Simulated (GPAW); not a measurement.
# CaO (Lime): what the settings do to the optical spectrum

How far do the settings move the optical read-outs of CaO (Lime)?

Main program and level: GPAW 26.7.0; DFT, PBE, plane-wave PAW (GPAW data sets), scalar-relativistic, RPA, optical limit.

## (1) The structure

It takes space group Fm-3m (No. 225, cubic). Conventional cell: a = 4.813 Å, b = 4.813 Å, c = 4.813 Å, α = 90.00°, β = 90.00°, γ = 90.00°. Nearest to Ca lie 6 O at 2.41 Å. Nearest to O lie 6 Ca at 2.41 Å. Farther neighbours and most contacts between anions are not listed.

Coordinates:

```cif
data_structure
_symmetry_space_group_name_H-M 'P 1'
_symmetry_Int_Tables_number 1
_cell_length_a 3.4033
_cell_length_b 3.4033
_cell_length_c 3.4033
_cell_angle_alpha 60.000
_cell_angle_beta 60.000
_cell_angle_gamma 60.000
_cell_volume 27.87
loop_
_atom_site_label
_atom_site_type_symbol
_atom_site_fract_x
_atom_site_fract_y
_atom_site_fract_z
_atom_site_occupancy
Ca1 Ca 0.00000 0.00000 0.00000 1
O2 O 0.50000 0.50000 0.50000 1
```

## (2) Bands for the response

At the fixed density, many empty bands are solved on the mesh of the response, since the spectrum sums over them.

This step: DFT, PBE, plane-wave PAW (GPAW data sets), scalar-relativistic, bands at fixed density (GPAW 26.7.0).

The input, nscf.py:

```python
from ase.dft.bandgap import bandgap
from gpaw import GPAW, FermiDirac

calc = GPAW('gs.gpw').fixed_density(kpts={'size': (12, 12, 12), 'gamma': True}, nbands=37, convergence={'bands': 31},
                                    occupations=FermiDirac(0.001), txt='nscf.txt')
print('gap (eV)', bandgap(calc, output=None)[0])
print('direct gap (eV)', bandgap(calc, direct=True, output=None)[0])
print('top band over the Fermi level (eV)', min(calc.get_eigenvalues(kpt=k)[30] for k in range(len(calc.get_ibz_k_points()))) - calc.get_fermi_level())
calc.write('full.gpw', mode='all')
```

On the command line:

```sh
> OMP_NUM_THREADS=1 python nscf.py
```

Numbers of over 12 decimals in the logs are rounded to 6 here.

What it wrote:

```text
Diagonalizing LCAO Hamiltonian
Converting LCAO to pw mode
convergence criteria:
- Maximum integral of absolute [eigenst]ate change: 4e-08 eV^2 / valence electron
maximum number of iterations: 150

SCF iterations
|iter     |      energy | eigst |  dens |
|iter:   1||             | +3.60 |       |
|iter:   2||             | +1.82 |       |
|iter:   3||             | +0.07 |       |
[...]
|iter:   8||             | -6.29 |       |
|iter:   9||             | -7.05 |       |
|iter:  10||             | -7.66c|       |
SCF steps: 10
  __  _  _
 | _ |_)|_||  |
 |__||  | ||/\| - 26.7.0

Versions:
  Python: 3.12.14
  ASE:    3.29.0
  Numpy:  2.5.5
  Scipy:  1.18.1
  Libxc:  7.0.0

Input parameters:
  mode=PW(ecut=500.0),
  convergence={'bands': 31},
  gpts=array([18, 18, 18]),
  kpts=MonkhorstPack(size=(12, 12, 12), gamma=True),
  maxiter=150,
  nbands=37,
  occupations=Occupations(name='fermi-dirac', width=0.001, fixmagmom=False),
  parallel={},
  xc=XC(name='PBE')

--- standard output ---
gap (eV) 3.693897
direct gap (eV) 4.069274
top band over the Fermi level (eV) 38.283839
```

The job ended after 43 s (1 thread of Arm Neoverse V1, shared host; peak memory 0.17 GiB).

Read-outs, printed or worked out from the files:

| Item | Value |
| --- | --- |
| gap on the k-mesh | 3.694 eV |
| direct gap on the mesh | 4.069 eV |

## (3) Dielectric function, RPA

Transitions between filled and empty bands, summed over the zone, give the optical response, so mesh, band count and broadening shape it.

The induced potential is part of this response.

This step: DFT, PBE, plane-wave PAW (GPAW data sets), scalar-relativistic, RPA, optical limit (GPAW 26.7.0).

The input, df.py:

```python
from gpaw.response.df import DielectricFunction

df = DielectricFunction('full.gpw', frequencies={'type': 'nonlinear', 'domega0': 0.03, 'omega2': 8},
                        ecut=50,
                        eta=0.15,
                        nbands=31,
                        txt='df.txt')
for direction in ['x']:
    df.get_dielectric_function(xc='RPA', direction=direction, filename=f'df_{direction}.csv')
```

On the command line:

```sh
> OMP_NUM_THREADS=1 python df.py
```

What it wrote:

```text
Using integrator: PointIntegrator
NonLinearFrequencyDescriptor(from 0.000 to 84.484 eV, 525 points)
Nonperiodic BCs:  [False False False]
Using integrator: PointIntegrator
NonLinearFrequencyDescriptor(from 0.000 to 84.484 eV, 525 points)
Nonperiodic BCs:  [False False False]

Calculating chi0 body with:
    Ground state adapter containing:
    Number of spins: 1
    Number of kpoints: 1728
    Number of irreducible kpoints: 72
    Number of completely occupied states: 8
    Number of partially occupied states: 8

    Linear response parametrization:
    q_c: [0.0, 0.0, 0.0]
[...]
Calculating chi0 optical extensions with:
    Ground state adapter containing:
    Number of spins: 1
    Number of kpoints: 1728
    Number of irreducible kpoints: 72
    Number of completely occupied states: 8
    Number of partially occupied states: 8

    Linear response parametrization:
    Number of frequency points: 525
    Planewave cutoff: 50.0
    Number of bands: 31
    Number of planewaves: 15
    Broadening (eta): 0.15
Integrating chi0 head and wings.

Symmetries of q_c:
    Direct symmetries (Uq -> q): 48
    Indirect symmetries (TUq -> q): 0
In total 48 allowed symmetries.

72 groups of equivalent kpoints. 95.833333% reduction.

Integral kind: spectral function wings
```

Run time: 7.4 s. Hardware: 1 thread; peak memory 0.2 GiB.

Read-outs, printed or worked out from the files:

- electronic dielectric constant ε∞, mean over x, y and z (by symmetry where fewer were run): 3.619
- main peak of Im epsilon, first axis: 9.455 eV

Values under the direct gap are tails of Lorentzian lines. Table of Im ε, E ∥ x by photon energy; read off at these points:

```
photon energy (eV)  Im ε, E ∥ x
               0.0            0
               0.5      0.00640
               1.0       0.0133
               1.5       0.0214
               2.0       0.0318
               2.5       0.0464
               3.0       0.0705
               3.5        0.122
               4.0        0.385
               4.5         1.26
               5.0         1.97
               5.5         2.40
               6.0         2.78
               6.5         2.99
               7.0         2.91
               7.5         3.42
               8.0         4.50
               8.5         5.05
               9.0         4.62
               9.5         6.15
              10.0         3.99
              10.5         2.67
              11.0         1.59
              11.5        0.669
              12.0        0.585
              12.5        0.376
              13.0        0.507
              13.5        0.343
```

The Im ε, E ∥ x has its highest peak at 9.48 eV. 

## (4) Scissors of 0.4 eV

The gap is opened by hand; the transitions move up and the static response falls.

Edit df.py of step 3 so:

```diff
@@ -6,2 +6,3 @@
                         nbands=31,
+                        eshift=0.4,
                         txt='df.txt')
```

On the command line:

```sh
> OMP_NUM_THREADS=1 python df.py
```

What it wrote:

```text
Using integrator: PointIntegrator
NonLinearFrequencyDescriptor(from 0.000 to 84.484 eV, 525 points)
Nonperiodic BCs:  [False False False]
Using integrator: PointIntegrator
NonLinearFrequencyDescriptor(from 0.000 to 84.484 eV, 525 points)
Nonperiodic BCs:  [False False False]

Calculating chi0 body with:
    Ground state adapter containing:
    Number of spins: 1
    Number of kpoints: 1728
    Number of irreducible kpoints: 72
    Number of completely occupied states: 8
    Number of partially occupied states: 8

    Linear response parametrization:
    q_c: [0.0, 0.0, 0.0]
[...]
Calculating chi0 optical extensions with:
    Ground state adapter containing:
    Number of spins: 1
    Number of kpoints: 1728
    Number of irreducible kpoints: 72
    Number of completely occupied states: 8
    Number of partially occupied states: 8

    Linear response parametrization:
    Number of frequency points: 525
    Planewave cutoff: 50.0
    Number of bands: 31
    Number of planewaves: 15
    Broadening (eta): 0.15
Integrating chi0 head and wings.

Symmetries of q_c:
    Direct symmetries (Uq -> q): 48
    Indirect symmetries (TUq -> q): 0
In total 48 allowed symmetries.

72 groups of equivalent kpoints. 95.833333% reduction.

Integral kind: spectral function wings
```

Run time: 7.5 s. Hardware: 1 thread; peak memory 0.2 GiB.

This step gave:

```
electronic dielectric constant ε∞, mean over x, y and z (by symmetry where fewer were run) : 3.507
main peak of Im epsilon, first axis                                                        : 9.855 eV
```

The runs together. Table of Im ε by photon energy; read off at these points:

```
photon energy (eV)  base run  scissors of 0.4 eV
              0.00         0                   0
              0.50   0.00640             0.00535
              1.00    0.0133              0.0111
              1.50    0.0214              0.0176
              2.00    0.0318              0.0256
              2.50    0.0464              0.0363
              3.00    0.0705              0.0520
              3.50     0.122              0.0790
              4.00     0.385               0.143
              4.50      1.26               0.537
              5.00      1.97                1.47
              5.50      2.40                2.24
              6.00      2.78                2.41
              6.50      2.99                2.88
              7.00      2.91                2.99
              7.50      3.42                2.95
              8.00      4.50                3.44
              8.50      5.05                4.81
              9.00      4.62                5.01
              9.50      6.15                4.90
              9.89      4.46                6.18
             10.00      3.99                5.85
             10.50      2.67                3.63
             11.00      1.59                2.46
             11.50     0.669                1.38
             12.00     0.585               0.630
             12.50     0.376               0.560
             13.00     0.507               0.380
             13.50     0.343               0.497
```

ε∞ goes from 3.62 to 3.51 and the main peak goes from 9.46 to 9.86 eV, at about the same cost with the bands' step included (this step alone took 7.5 s, against 7.4 s).

## (5) Scissors of 0.8 eV

A scissors shift moves all empty bands up rigidly, as a cheap stand-in for the quasiparticle correction.

Edit df.py of step 4 so:

```diff
@@ -6,3 +6,3 @@
                         nbands=31,
-                        eshift=0.4,
+                        eshift=0.8,
                         txt='df.txt')
```

On the command line:

```sh
> OMP_NUM_THREADS=1 python df.py
```

What it wrote:

```text
Using integrator: PointIntegrator
NonLinearFrequencyDescriptor(from 0.000 to 84.484 eV, 525 points)
Nonperiodic BCs:  [False False False]
Using integrator: PointIntegrator
NonLinearFrequencyDescriptor(from 0.000 to 84.484 eV, 525 points)
Nonperiodic BCs:  [False False False]

Calculating chi0 body with:
    Ground state adapter containing:
    Number of spins: 1
    Number of kpoints: 1728
    Number of irreducible kpoints: 72
    Number of completely occupied states: 8
    Number of partially occupied states: 8

    Linear response parametrization:
    q_c: [0.0, 0.0, 0.0]
[...]
Calculating chi0 optical extensions with:
    Ground state adapter containing:
    Number of spins: 1
    Number of kpoints: 1728
    Number of irreducible kpoints: 72
    Number of completely occupied states: 8
    Number of partially occupied states: 8

    Linear response parametrization:
    Number of frequency points: 525
    Planewave cutoff: 50.0
    Number of bands: 31
    Number of planewaves: 15
    Broadening (eta): 0.15
Integrating chi0 head and wings.

Symmetries of q_c:
    Direct symmetries (Uq -> q): 48
    Indirect symmetries (TUq -> q): 0
In total 48 allowed symmetries.

72 groups of equivalent kpoints. 95.833333% reduction.

Integral kind: spectral function wings
```

The job ended after 7.4 s (1 thread; peak memory 0.2 GiB).

This step gave:

| Item | Value |
| --- | --- |
| electronic dielectric constant ε∞, mean over x, y and z (by symmetry where fewer were run) | 3.405 |
| main peak of Im epsilon, first axis | 10.26 eV |

The runs together. Table of Im ε by photon energy; read off at these points:

```
photon energy (eV)  base run  scissors of 0.8 eV
              0.00         0                   0
              0.50   0.00640             0.00453
              1.00    0.0133             0.00933
              1.50    0.0214              0.0147
              2.00    0.0318              0.0211
              2.50    0.0464              0.0293
              3.00    0.0705              0.0405
              3.50     0.122              0.0575
              4.00     0.385              0.0884
              4.50      1.26               0.171
              5.00      1.97               0.701
              5.50      2.40                1.51
              6.00      2.78                2.11
              6.50      2.99                2.40
              7.00      2.91                2.81
              7.50      3.42                3.03
              8.00      4.50                3.09
              8.50      5.05                3.51
              9.00      4.62                4.97
              9.50      6.15                4.80
             10.00      3.99                5.32
             10.24      3.16                6.20
             10.50      2.67                5.46
             11.00      1.59                3.30
             11.50     0.669                2.24
             12.00     0.585                1.15
             12.50     0.376               0.624
             13.00     0.507               0.513
             13.50     0.343               0.422
```

ε∞ goes from 3.62 to 3.40 and the main peak goes from 9.46 to 10.3 eV, at about the same cost with the bands' step included (this step alone took 7.4 s, against 7.4 s).

## (6) Scissors of 1.2 eV

Edit df.py of step 5 so:

```diff
@@ -6,3 +6,3 @@
                         nbands=31,
-                        eshift=0.8,
+                        eshift=1.2,
                         txt='df.txt')
```

On the command line:

```sh
> OMP_NUM_THREADS=1 python df.py
```

What it wrote:

```text
Using integrator: PointIntegrator
NonLinearFrequencyDescriptor(from 0.000 to 84.484 eV, 525 points)
Nonperiodic BCs:  [False False False]
Using integrator: PointIntegrator
NonLinearFrequencyDescriptor(from 0.000 to 84.484 eV, 525 points)
Nonperiodic BCs:  [False False False]

Calculating chi0 body with:
    Ground state adapter containing:
    Number of spins: 1
    Number of kpoints: 1728
    Number of irreducible kpoints: 72
    Number of completely occupied states: 8
    Number of partially occupied states: 8

    Linear response parametrization:
    q_c: [0.0, 0.0, 0.0]
[...]
Calculating chi0 optical extensions with:
    Ground state adapter containing:
    Number of spins: 1
    Number of kpoints: 1728
    Number of irreducible kpoints: 72
    Number of completely occupied states: 8
    Number of partially occupied states: 8

    Linear response parametrization:
    Number of frequency points: 525
    Planewave cutoff: 50.0
    Number of bands: 31
    Number of planewaves: 15
    Broadening (eta): 0.15
Integrating chi0 head and wings.

Symmetries of q_c:
    Direct symmetries (Uq -> q): 48
    Indirect symmetries (TUq -> q): 0
In total 48 allowed symmetries.

72 groups of equivalent kpoints. 95.833333% reduction.

Integral kind: spectral function wings
```

It took 7.5 s on 1 thread; peak memory 0.2 GiB.

This step gave:

| Quantity | Value |
| --- | --- |
| electronic dielectric constant ε∞, mean over x, y and z (by symmetry where fewer were run) | 3.312 |
| main peak of Im epsilon, first axis | 10.66 eV |

The runs together. The Im ε by photon energy; read off at these points:

```
photon energy (eV)  base run  scissors of 1.2 eV
              0.00         0                   0
              0.50   0.00640             0.00388
              1.00    0.0133             0.00796
              1.50    0.0214              0.0125
              2.00    0.0318              0.0177
              2.50    0.0464              0.0242
              3.00    0.0705              0.0326
              3.50     0.122              0.0445
              4.00     0.385              0.0633
              4.50      1.26              0.0991
              5.00      1.97               0.212
              5.50      2.40               0.889
              6.00      2.78                1.46
              6.50      2.99                2.01
              7.00      2.91                2.61
              7.50      3.42                2.76
              8.00      4.50                2.97
              8.50      5.05                3.30
              9.00      4.62                3.70
              9.50      6.15                4.84
             10.00      3.99                4.61
             10.50      2.67                5.75
             10.66      2.33                6.20
             11.00      1.59                4.93
             11.50     0.669                3.00
             12.00     0.585                2.00
             12.50     0.376               0.943
             13.00     0.507               0.607
             13.50     0.343               0.452
```

ε∞ goes from 3.62 to 3.31 and the main peak goes from 9.46 to 10.7 eV, at about the same cost with the bands' step included (this step alone took 7.5 s, against 7.4 s).

## (7) Scissors of 1.6 eV

Edit df.py of step 6 so:

```diff
@@ -6,3 +6,3 @@
                         nbands=31,
-                        eshift=1.2,
+                        eshift=1.6,
                         txt='df.txt')
```

On the command line:

```sh
> OMP_NUM_THREADS=1 python df.py
```

What it wrote:

```text
Using integrator: PointIntegrator
NonLinearFrequencyDescriptor(from 0.000 to 84.484 eV, 525 points)
Nonperiodic BCs:  [False False False]
Using integrator: PointIntegrator
NonLinearFrequencyDescriptor(from 0.000 to 84.484 eV, 525 points)
Nonperiodic BCs:  [False False False]

Calculating chi0 body with:
    Ground state adapter containing:
    Number of spins: 1
    Number of kpoints: 1728
    Number of irreducible kpoints: 72
    Number of completely occupied states: 8
    Number of partially occupied states: 8

    Linear response parametrization:
    q_c: [0.0, 0.0, 0.0]
[...]
Calculating chi0 optical extensions with:
    Ground state adapter containing:
    Number of spins: 1
    Number of kpoints: 1728
    Number of irreducible kpoints: 72
    Number of completely occupied states: 8
    Number of partially occupied states: 8

    Linear response parametrization:
    Number of frequency points: 525
    Planewave cutoff: 50.0
    Number of bands: 31
    Number of planewaves: 15
    Broadening (eta): 0.15
Integrating chi0 head and wings.

Symmetries of q_c:
    Direct symmetries (Uq -> q): 48
    Indirect symmetries (TUq -> q): 0
In total 48 allowed symmetries.

72 groups of equivalent kpoints. 95.833333% reduction.

Integral kind: spectral function wings
```

It took 7.4 s on 1 thread; peak memory 0.2 GiB.

This step gave:

* electronic dielectric constant ε∞, mean over x, y and z (by symmetry where fewer were run): 3.227
* main peak of Im epsilon, first axis: 11.05 eV

(Part 1 of 2 ends here.)

[Machine, clock and banner lines and Python warnings are left out of the logs.]

[Logs are printed without paths, hosts, clocks, repeated set-up lines and the standing remarks that a program may print on its own settings, such as how far it seeks lower states.]

[Hosts, paths, dates, database ids (printed as entryN), source tags and the programs' standing remarks are cut or masked in the printed files.]
